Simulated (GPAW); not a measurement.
## CaF2 (Fluorite): G0W0 with GPAW, start to end

How does a plane-wave GW calculation on CaF2 (Fluorite) run from the first input to the gap?

Method: LDA and many-body steps on it, plane waves, in GPAW 26.7.0.

### Step 1. Starting point

It takes space group Fm-3m (No. 225, cubic). Conventional cell: a = 5.462 Å, b = 5.462 Å, c = 5.462 Å, α = 90.00°, β = 90.00°, γ = 90.00°. Nearest to Ca lie 8 F at 2.37 Å. Nearest to F lie 4 Ca at 2.37 Å. Farther neighbours and most contacts between anions are not listed.

As a file:

```cif
data_structure
_symmetry_space_group_name_H-M 'P 1'
_symmetry_Int_Tables_number 1
_cell_length_a 3.8622
_cell_length_b 3.8622
_cell_length_c 3.8622
_cell_angle_alpha 60.000
_cell_angle_beta 60.000
_cell_angle_gamma 60.000
_cell_volume 40.74
loop_
_atom_site_label
_atom_site_type_symbol
_atom_site_fract_x
_atom_site_fract_y
_atom_site_fract_z
_atom_site_occupancy
Ca1 Ca 0.00000 0.00000 0.00000 1
F2 F 0.25000 0.25000 0.25000 1
F3 F 0.75000 0.75000 0.75000 1
```

The cell and positions come from the Crystallography Open Database and are kept as given unless a step says otherwise.

### Step 2. Ground state

This step: GPAW 26.7.0; DFT, LDA, plane waves, PAW.

The ground-state density comes first.

Contents of run.py:

```python
import json
import numpy as np
from gpaw.mpi import world
from ase import Atoms
from gpaw import GPAW, PW, FermiDirac

atoms = Atoms(['Ca', 'F', 'F'],
    cell=[[0.0000000000, 2.7310000000, 2.7310000000],
      [2.7310000000, 0.0000000000, 2.7310000000],
      [2.7310000000, 2.7310000000, 0.0000000000]],
    scaled_positions=[[0.0000000000, 0.0000000000, 0.0000000000],
      [0.2500000000, 0.2500000000, 0.2500000000],
      [0.7500000000, 0.7500000000, 0.7500000000]],
    pbc=(True, True, True))
calc = GPAW(mode=PW(600),
    xc='LDA',
    kpts={'size': (8, 8, 8), 'gamma': True},
    occupations=FermiDirac(0.001),
    nbands=-7,
    convergence={'density': 1e-6, 'bands': -3},
    maxiter=100,
    txt='gs.txt')
atoms.calc = calc
res = {'energy': atoms.get_potential_energy()}
kpts = calc.get_ibz_k_points()
res['kpts'] = kpts
res['eigenvalues'] = [calc.get_eigenvalues(kpt=k) for k in range(len(kpts))]
res['n_electrons'] = calc.get_number_of_electrons()
calc.write('gs.gpw')

if world.rank == 0:
    with open('result.json', 'w') as f:
        json.dump(res, f, default=lambda x: x.tolist())
```

Started as:

```sh
mpirun -n 8 gpaw python run.py
```

What it wrote:

```text
__  _  _
 | _ |_)|_||  |
 |__||  | ||/\| - 26.7.0

Input parameters:
  mode=PW(ecut=600.0),
  convergence={'density': 1e-06, 'bands': -3},
  kpts=MonkhorstPack(size=(8, 8, 8), gamma=True),
  maxiter=100,
  nbands=-7,
  occupations=Occupations(name='fermi-dirac', width=0.001, fixmagmom=False),
  xc=XC(name='LDA')
  [... matrices ...]
Diagonalizing LCAO Hamiltonian
Converting LCAO to pw mode

                    F

           F

       Ca

Atoms  # Å, Bohr magnetons
|   | symbol |        x |        y |        z |    initial magnetic moments |
| 0 |     Ca | 0.000000 | 0.000000 | 0.000000 | ( 0.0000,  0.0000,  0.0000) |
| 1 |      F | 1.365500 | 1.365500 | 1.365500 | ( 0.0000,  0.0000,  0.0000) |
| 2 |      F | 4.096500 | 4.096500 | 4.096500 | ( 0.0000,  0.0000,  0.0000) |

Unit cell  # Å
| periodic |        x |        y |        z |  lengths |    angles |
|      yes | 0.000000 | 2.731000 | 2.731000 | 3.862217 | 60.000000 |
|      yes | 2.731000 | 0.000000 | 2.731000 | 3.862217 | 60.000000 |
|      yes | 2.731000 | 2.731000 | 0.000000 | 3.862217 | 60.000000 |

Number of symmetries: 48
Symmetry operations  # r_c * U_cc + t_c -> r_c
|    | kind |            matrix            |
|  0 |  σ   |  1, 0, 0,  1, 0,-1,  1,-1, 0 |
|  1 |  C2  |  1, 0, 0,  1,-1, 0,  1, 0,-1 |
|  2 |  E   |  1, 0, 0,  0, 1, 0,  0, 0, 1 |
|  3 |  σ   |  1, 0, 0,  0, 0, 1,  0, 1, 0 |
|  4 |  C4  |  1, 0,-1,  1, 0, 0,  1,-1, 0 |
|  5 |  S6  |  1, 0,-1,  1,-1, 0,  1, 0, 0 |
|  6 |  σ   |  1, 0,-1,  0, 1,-1,  0, 0,-1 |
|  7 |  C3  |  1, 0,-1,  0, 0,-1,  0, 1,-1 |
|  8 |  S6  |  1,-1, 0,  1, 0, 0,  1, 0,-1 |
|  9 |  C4  |  1,-1, 0,  1, 0,-1,  1, 0, 0 |
| 10 |  C3  |  1,-1, 0,  0,-1, 1,  0,-1, 0 |
| 11 |  σ   |  1,-1, 0,  0,-1, 0,  0,-1, 1 |
| 12 |  σ   |  0, 1, 0,  1, 0, 0,  0, 0, 1 |
| 13 |  C4  |  0, 1, 0,  0, 1,-1, -1, 1, 0 |
| 14 |  C3  |  0, 1, 0,  0, 0, 1,  1, 0, 0 |
| 15 |  S6  |  0, 1, 0, -1, 1, 0,  0, 1,-1 |
| 16 |  C2  |  0, 1,-1,  1, 0,-1,  0, 0,-1 |
| 17 |  σ   |  0, 1,-1,  0, 1, 0, -1, 1, 0 |
| 18 |  S4  |  0, 1,-1,  0, 0,-1,  1, 0,-1 |
| 19 |  C4  |  0, 1,-1, -1, 1, 0,  0, 1, 0 |
| 20 |  C3  |  0, 0, 1,  1, 0, 0,  0, 1, 0 |
| 21 |  σ   |  0, 0, 1,  0, 1, 0,  1, 0, 0 |
| 22 |  S6  |  0, 0, 1,  0,-1, 1, -1, 0, 1 |
| 23 |  C4  |  0, 0, 1, -1, 0, 1,  0,-1, 1 |
| 24 |  S4  |  0, 0,-1,  1, 0,-1,  0, 1,-1 |
| 25 |  C3  |  0, 0,-1,  0, 1,-1,  1, 0,-1 |
| 26 |  C2  |  0, 0,-1,  0,-1, 0, -1, 0, 0 |
| 27 |  S6  |  0, 0,-1, -1, 0, 0,  0,-1, 0 |
| 28 |  S4  |  0,-1, 1,  1,-1, 0,  0,-1, 0 |
| 29 |  C4  |  0,-1, 1,  0, 0, 1, -1, 0, 1 |
| 30 |  C2  |  0,-1, 1,  0,-1, 0,  1,-1, 0 |
| 31 |  σ   |  0,-1, 1, -1, 0, 1,  0, 0, 1 |
| 32 |  C3  |  0,-1, 0,  1,-1, 0,  0,-1, 1 |
| 33 |  S6  |  0,-1, 0,  0, 0,-1, -1, 0, 0 |
| 34 |  S4  |  0,-1, 0,  0,-1, 1,  1,-1, 0 |
| 35 |  C2  |  0,-1, 0, -1, 0, 0,  0, 0,-1 |
| 36 |  C2  | -1, 1, 0,  0, 1, 0,  0, 1,-1 |
| 37 |  S6  | -1, 1, 0,  0, 1,-1,  0, 1, 0 |
| 38 |  S4  | -1, 1, 0, -1, 0, 1, -1, 0, 0 |
| 39 |  C3  | -1, 1, 0, -1, 0, 0, -1, 0, 1 |
| 40 |  S6  | -1, 0, 1,  0, 0, 1,  0,-1, 1 |
| 41 |  C2  | -1, 0, 1,  0,-1, 1,  0, 0, 1 |
| 42 |  C3  | -1, 0, 1, -1, 1, 0, -1, 0, 0 |
| 43 |  S4  | -1, 0, 1, -1, 0, 0, -1, 1, 0 |
| 44 |  C2  | -1, 0, 0,  0, 0,-1,  0,-1, 0 |
| 45 |  i   | -1, 0, 0,  0,-1, 0,  0, 0,-1 |
| 46 |  σ   | -1, 0, 0, -1, 1, 0, -1, 0, 1 |
| 47 |  C2  | -1, 0, 0, -1, 0, 1, -1, 1, 0 |

BZ-sampling:
  Number of BZ points: 512
  Number of IBZ points: 29

  Monkhorst-Pack size: [8, 8, 8]
  Monkhorst-Pack shift: [0.0625, 0.0625, 0.0625]

K-points  # in reciprocal-cell coordinates
|     |                                coordinates |     weight |
|   0 | (  0.00000000,   0.00000000,   0.00000000) | 0.00195312 |
|   1 | (  0.12500000,   0.12500000,   0.00000000) | 0.01171875 |
|   2 | (  0.12500000,   0.12500000,   0.12500000) | 0.01562500 |
|   3 | (  0.25000000,   0.12500000,   0.12500000) | 0.02343750 |
|   4 | (  0.25000000,   0.25000000,   0.00000000) | 0.01171875 |
|   5 | (  0.25000000,   0.25000000,   0.12500000) | 0.04687500 |
|   6 | (  0.25000000,   0.25000000,   0.25000000) | 0.01562500 |
|   7 | (  0.37500000,   0.25000000,  -0.37500000) | 0.04687500 |
|   8 | (  0.37500000,   0.25000000,   0.12500000) | 0.04687500 |
|   9 | (  0.37500000,   0.25000000,   0.25000000) | 0.04687500 |
| ... |                                            |            |
|  28 | (  0.50000000,   0.50000000,   0.50000000) | 0.00781250 |

Plane wave coefficients: 1380
Cutoff: 600.0 eV

Spin-components: 1 (collinear spins)
Bands:           19
Projectors:      15
Spin-degeneracy: 2
Datatype:        complex128

  Storage: CPU
  Wave functions: 12_016_208 bytes (1_502_026 per core)
  Projectors: 13_913_504 bytes (1_739_188 per core)
  [... matrices ...]
Parallelization:
  kpt:    8
  domain: 1
  band:   1

Density:
  Valence electrons: 24.0
  Components: 1
  Grid points: [24 24 24]
  Charge: 0.0  # |e|

Potential:
  Grid points: [24 24 24]

species:
  Ca:
    name:    Calcium
    Z:       20.0
    valence: 10
    core:    10
    charge:  0.0  # [|e|]
    compensation charges:
      type: gauss
      rc: 0.37  # [Å]
      lmax: 2
    cutoffs:
      filter: 2.10  # [Å]
      core: 1.17  # [Å]
    projectors
    | kind |    occ | energy [eV] | rcut [Å] |
    |   3s |  2.000 |     -46.826 |    1.175 |
    |   4s |  2.000 |      -3.864 |    1.175 |
    |   3p |  6.000 |     -27.986 |    1.154 |
    |    p |        |      -0.774 |    1.154 |
    |    d |        |       0.000 |    0.937 |

    Using partial waves for Ca as LCAO basis

  F:
    name:    Fluorine
    Z:       9.0
    valence: 7
    core:    2
    charge:  0.0  # [|e|]
    compensation charges:
      type: gauss
      rc: 0.20  # [Å]
      lmax: 2
    cutoffs:
      filter: 1.14  # [Å]
      core: 0.74  # [Å]
    projectors
    | kind |    occ | energy [eV] | rcut [Å] |
    |   2s |  2.000 |     -29.647 |    0.635 |
    |   2p |  5.000 |     -11.293 |    0.635 |
    |    s |        |      -2.435 |    0.635 |
    |    p |        |      15.918 |    0.635 |
    |    d |        |       0.000 |    0.635 |

    Using partial waves for F as LCAO basis

Reference energy: -23864.330439  # eV

eigensolver:
  PPCG
  Converge bands: -3
  niter=2

density mixing:
  MSR1-Mixer
  Pratt-step length: 0.05
  Maximum mixing coefficient: 0.75
  Old densities: 10
  SVD Regularization: 0.005
  Good broyden scale: 1.0
  Trust region scale: 1.0
  Backstep threshold: 4.0
  History deletion threshold: 6.0
  Fourier metric: weight=20.0, sigma=0.015

occupation numbers:
  Fermi-Dirac:
    width: 0.0010  # eV

poisson solver:
  ecut: 4800.0  # eV

xc functional:
  name: None

Initialization done in: 1.587 s

convergence criteria:
- Maximum integral of absolute [dens]ity change: 1e-06 electrons / valence electron
- Maximum [total energy] change in last 3 cyles: 0.0005 eV / valence electron
- Maximum integral of absolute [eigenst]ate change: 4e-08 eV^2 / valence electron
maximum number of iterations: 100

SCF iterations
|iter     |     time |      energy | eigst |  dens |
|iter:   1|  |  -19.734927 | +2.03 |       |
|iter:   2|  |  -19.535799 | +0.56 | -1.15 |
|iter:   3|  |  -18.936984 | +0.05 | -1.19 |
|iter:   4|  |  -18.930842 | -1.95 | -1.62 |
|iter:   5|  |  -18.931596c| -3.11 | -1.91 |
|iter:   6|  |  -18.931620c| -4.99 | -3.03 |
|iter:   7|  |  -18.931625c| -6.02 | -3.37 |
|iter:   8|  |  -18.931625c| -7.55c| -4.76 |
|iter:   9|  |  -18.931625c| -7.99c| -5.15 |
|iter:  10|  |  -18.931625c| -8.91c| -6.19c|

Converged in 10 steps
SCF loop duration: 0.980 s (0.098 s/step)
Energy contributions relative to reference atoms: (reference = -23864.330439)
  [... matrices ...]
Energy contributions:
  Kinetic:          17.216309
  Coulomb:         -16.401577
  Zero:             -0.237295
  External:          0.000000
  Xc:              -19.509061
  Entropy:          -0.000000
  Spinorbit:         0.000000
  ----------------------------
  Free energy:     -18.931625
  Extrapolated:    -18.931625

dipole moment: (-18.080940, -18.080940, -18.080940)  # |e|*Ang

Fermi level: 2.933
Eigenvalues  # (at kpt = [0.000, 0.000, 0.000])
| band index |      eig [eV] | occ [0-2] |
|          0 |       -34.970 |     2.000 |
|        ... |               |           |
|          4 |       -16.186 |     2.000 |
|          5 |       -16.186 |     2.000 |
|          6 |        -1.611 |     2.000 |
|          7 |        -1.611 |     2.000 |
|          8 |        -1.611 |     2.000 |
|          9 |         0.282 |     2.000 |
|         10 |         0.282 |     2.000 |
|         11 |         0.282 |     2.000 |
|         12 |         7.441 |     0.000 |
|         13 |         9.557 |     0.000 |
|         14 |         9.557 |     0.000 |
|         15 |        11.679 |     0.000 |
|         16 |        11.679 |     0.000 |
|         17 |        11.679 |     0.000 |
|         18 |        17.012 |     0.000 |

Gap: 6.897 eV
Transition (v -> c):
  (s=0, k=24, n=11, [0.50, 0.50, 0.00]) -> (s=0, k=0, n=12, [0.00, 0.00, 0.00])
Direct/indirect transitions are different
Direct gap: 7.159 eV
Transition at: (s=0, k=0, n=11, [0.00, 0.00, 0.00])
# Writing to gs.gpw (mode='')
  [... matrices ...]
```

Elapsed: 4 s, on 8 MPI ranks of AMD EPYC 9R45, shared host; peak memory 1.2 GiB.

This step gave:

* total energy: -18.93 eV
* gap: 6.897 eV
* k of the valence top: 0.5, 0.5, 0
* k of the conduction bottom: 0, 0, 0
* least direct gap: 7.159 eV

The gap is indirect, with the least direct gap 0.26 eV higher.

### Step 3. Bands along the symmetry lines

Levels along a band path, at the cheap level, show where the edges lie and whether the meshes to come will hold them.

Contents of run.py:

```python
import json
import numpy as np
from gpaw.mpi import world
from gpaw import GPAW

path = [[0.000000, 0.000000, 0.000000],
    [0.062500, 0.000000, 0.062500],
    [0.125000, 0.000000, 0.125000],
    [0.187500, 0.000000, 0.187500],
    [0.250000, 0.000000, 0.250000],
    [0.312500, 0.000000, 0.312500],
    [0.375000, 0.000000, 0.375000],
    [0.437500, 0.000000, 0.437500],
    [0.500000, 0.000000, 0.500000],
    [0.515625, 0.031250, 0.515625],
    [0.531250, 0.062500, 0.531250],
    [0.546875, 0.093750, 0.546875],
    [0.562500, 0.125000, 0.562500],
    [0.578125, 0.156250, 0.578125],
    [0.593750, 0.187500, 0.593750],
    [0.609375, 0.218750, 0.609375],
    [0.625000, 0.250000, 0.625000],
    [0.375000, 0.375000, 0.750000],
    [0.328125, 0.328125, 0.656250],
    [0.281250, 0.281250, 0.562500],
    [0.234375, 0.234375, 0.468750],
    [0.187500, 0.187500, 0.375000],
    [0.140625, 0.140625, 0.281250],
    [0.093750, 0.093750, 0.187500],
    [0.046875, 0.046875, 0.093750],
    [0.000000, 0.000000, 0.000000],
    [0.062500, 0.062500, 0.062500],
    [0.125000, 0.125000, 0.125000],
    [0.187500, 0.187500, 0.187500],
    [0.250000, 0.250000, 0.250000],
    [0.312500, 0.312500, 0.312500],
    [0.375000, 0.375000, 0.375000],
    [0.437500, 0.437500, 0.437500],
    [0.500000, 0.500000, 0.500000],
    [0.500000, 0.468750, 0.531250],
    [0.500000, 0.437500, 0.562500],
    [0.500000, 0.406250, 0.593750],
    [0.500000, 0.375000, 0.625000],
    [0.500000, 0.343750, 0.656250],
    [0.500000, 0.312500, 0.687500],
    [0.500000, 0.281250, 0.718750],
    [0.500000, 0.250000, 0.750000],
    [0.500000, 0.218750, 0.718750],
    [0.500000, 0.187500, 0.687500],
    [0.500000, 0.156250, 0.656250],
    [0.500000, 0.125000, 0.625000],
    [0.500000, 0.093750, 0.593750],
    [0.500000, 0.062500, 0.562500],
    [0.500000, 0.031250, 0.531250],
    [0.500000, 0.000000, 0.500000]]
calc = GPAW('gs.gpw').fixed_density(kpts=path,
    symmetry='off',
    nbands=22,
    convergence={'bands': 18},
    txt='bands.txt')
res = {}
kpts = calc.get_ibz_k_points()
res['kpts'] = kpts
res['eigenvalues'] = [calc.get_eigenvalues(kpt=k) for k in range(len(kpts))]
res['n_electrons'] = calc.get_number_of_electrons()

if world.rank == 0:
    with open('result.json', 'w') as f:
        json.dump(res, f, default=lambda x: x.tolist())
```

Started as:

```sh
mpirun -n 8 gpaw python run.py
```

What it wrote:

```text
Diagonalizing LCAO Hamiltonian
Converting LCAO to pw mode
convergence criteria:
- Maximum integral of absolute [eigenst]ate change: 4e-08 eV^2 / valence electron
maximum number of iterations: 100

SCF iterations
|iter     |     time |      energy | eigst |  dens |
|iter:   1|  |             | +2.37 |       |
|iter:   2|  |             | +1.29 |       |
|iter:   3|  |             | -0.35 |       |
|iter:   4|  |             | -1.96 |       |
|iter:   5|  |             | -3.69 |       |
|iter:   6|  |             | -5.07 |       |
|iter:   7|  |             | -6.76 |       |
|iter:   8|  |             | -7.78c|       |
SCF steps: 8
  __  _  _
 | _ |_)|_||  |
 |__||  | ||/\| - 26.7.0

Input parameters:
  mode=PW(ecut=600.0),
  convergence={'bands': 18},
  gpts=array([24, 24, 24]),
  kpts=KPoints(kpts=array([[0.      , 0.      , 0.      ],
         [0.0625  , 0.      , 0.0625  ],
         [0.125   , 0.      , 0.125   ],
         [0.1875  , 0.      , 0.1875  ],
[...]
[0.515625, 0.03125 , 0.515625],
[...]
[0.546875, 0.09375 , 0.546875],
[...]
[0.578125, 0.15625 , 0.578125],
[...]
[0.609375, 0.21875 , 0.609375],
[...]
[0.328125, 0.328125, 0.65625 ],
[...]
[0.234375, 0.234375, 0.46875 ],
[...]
[0.140625, 0.140625, 0.28125 ],
[...]
[0.046875, 0.046875, 0.09375 ],
[...]
[0.5     , 0.0625  , 0.5625  ],
         [0.5     , 0.03125 , 0.53125 ],
         [0.5     , 0.      , 0.5     ]])),
  maxiter=100,
  nbands=22,
  occupations=Occupations(name='fermi-dirac', width=0.001, fixmagmom=False),
  parallel={},
  symmetry=Symmetry(point_group=False, time_reversal=False),
  xc=XC(name='LDA')
  [... matrices ...]
timing:  # [seconds]
  Total: 0.024  # ━━━━━━━━━━━━━━━━━━━━━━━━━━━━━━━━━━━━━━━━━━━━━━━━━━━━━━━━━━━
```

Elapsed: 4.1 s, on 8 MPI ranks; peak memory 1.4 GiB.

Numbers from this step:

| Quantity | Value |
| --- | --- |
| gap | 6.897 eV |
| k of the valence top | 0.5, 0, 0.5 |
| k of the conduction bottom | 0, 0, 0 |
| least direct gap | 7.159 eV |

The gap is 6.897 eV, as in the run before at this level.

The electronic bands at the labelled points (eV, zero at the top of the highest filled band):

```tsv
point	band 9	band 10	band 11	band 12	band 13	band 14	band 15	band 16
Γ	-2.16	-0.26	-0.26	-0.26	6.90	9.01	9.01	11.13
halfway	-1.68	-1.17	-0.26	-0.26	8.34	9.19	9.45	10.39
X	-1.69	-0.37	-0.37	0.00	7.88	9.39	9.97	10.77
halfway	-1.65	-0.44	-0.38	-0.02	7.95	9.44	9.88	10.53
U	-1.54	-0.65	-0.45	-0.10	8.14	9.58	9.68	10.21
jump to K	-1.54	-0.65	-0.45	-0.10	8.14	9.58	9.68	10.21
halfway	-1.38	-1.23	-0.83	-0.23	8.48	9.11	9.37	10.46
Γ	-2.16	-0.26	-0.26	-0.26	6.90	9.01	9.01	11.13
halfway	-1.72	-0.85	-0.52	-0.52	8.23	9.13	9.13	10.73
L	-1.33	-1.28	-0.86	-0.86	9.23	9.23	9.62	10.30
halfway	-1.31	-0.99	-0.51	-0.44	8.49	9.41	9.72	10.17
W	-1.07	-1.07	-0.28	-0.09	8.21	9.61	9.80	9.80
halfway	-1.52	-0.58	-0.33	-0.04	8.02	9.49	9.81	10.34
X	-1.69	-0.37	-0.37	0.00	7.88	9.39	9.97	10.77
```

### Step 4. Empty states on the mesh, 6×6×6 mesh, 224 bands

The sums over transitions need many empty states on a uniform mesh; this step solves for them.

Contents of run.py:

```python
import json
import numpy as np
from gpaw.mpi import world
from gpaw import GPAW

calc = GPAW('gs.gpw').fixed_density(kpts={'size': (6, 6, 6), 'gamma': True},
    parallel={'domain': 1, 'band': 1},
    txt='nscf.txt')
calc.diagonalize_full_hamiltonian(nbands=224)
calc.write('full.gpw', mode='all')
res = {}
kpts = calc.get_ibz_k_points()
res['kpts'] = kpts
res['eigenvalues'] = [calc.get_eigenvalues(kpt=k) for k in range(len(kpts))]
res['n_electrons'] = calc.get_number_of_electrons()

if world.rank == 0:
    with open('result.json', 'w') as f:
        json.dump(res, f, default=lambda x: x.tolist())
```

Started as:

```sh
mpirun -n 8 gpaw python run.py
```

What it wrote:

```text
Diagonalizing LCAO Hamiltonian
Converting LCAO to pw mode
convergence criteria:
- Maximum integral of absolute [eigenst]ate change: 4e-08 eV^2 / valence electron
maximum number of iterations: 100

SCF iterations
|iter     |     time |      energy | eigst |  dens |
|iter:   1|  |             | +2.11 |       |
|iter:   2|  |             | +0.91 |       |
|iter:   3|  |             | +0.18 |       |
[...]
|iter:   7|  |             | -5.18 |       |
|iter:   8|  |             | -6.34 |       |
|iter:   9|  |             | -7.53c|       |
SCF steps: 9
  __  _  _
 | _ |_)|_||  |
 |__||  | ||/\| - 26.7.0

Input parameters:
  mode=PW(ecut=600.0),
  convergence={'density': 1e-06, 'bands': -3},
  gpts=array([24, 24, 24]),
  kpts=MonkhorstPack(size=(6, 6, 6), gamma=True),
  maxiter=100,
  nbands=19,
  occupations=Occupations(name='fermi-dirac', width=0.001, fixmagmom=False),
  parallel={'domain': 1, 'band': 1},
  xc=XC(name='LDA')
Matrix size: 1371x1371
# Writing to full.gpw (mode='all')
  [... matrices ...]

timing:  # [seconds]
  Total: 2.643  # ━━━━━━━━━━━━━━━━━━━━━━━━━━━━━━━━━━━━━━━━━━━━━━━━━━━━━━━━━━━
```

Run time: 6.3 s. Hardware: 8 MPI ranks; peak memory 2.2 GiB; 48 s of CPU time.

Numbers from this step:

- gap: 6.897 eV
- k of the valence top: 0.5, 0.5, 0
- k of the conduction bottom: 0, 0, 0
- least direct gap: 7.159 eV
- k points computed: 16
- lowest point of the top converged band, above the valence top: 166.8055 eV

On this mesh the gap is 6.897 eV.

(Part 1 of 2 ends here.)

[Paths, hosts, dates, memory and timing lines, banners, echoed tables and standing remarks are left out of the program output.]

[Logs are printed without paths, hosts, clocks, repeated set-up lines and the standing remarks that a program may print on its own settings, such as how far it seeks lower states.]

[Runs of the session that timed out or met a known fault of the program may be left out.]

[Hosts, paths, dates, database ids (printed as entryN), source tags and the programs' standing remarks are cut or masked in the printed files.]
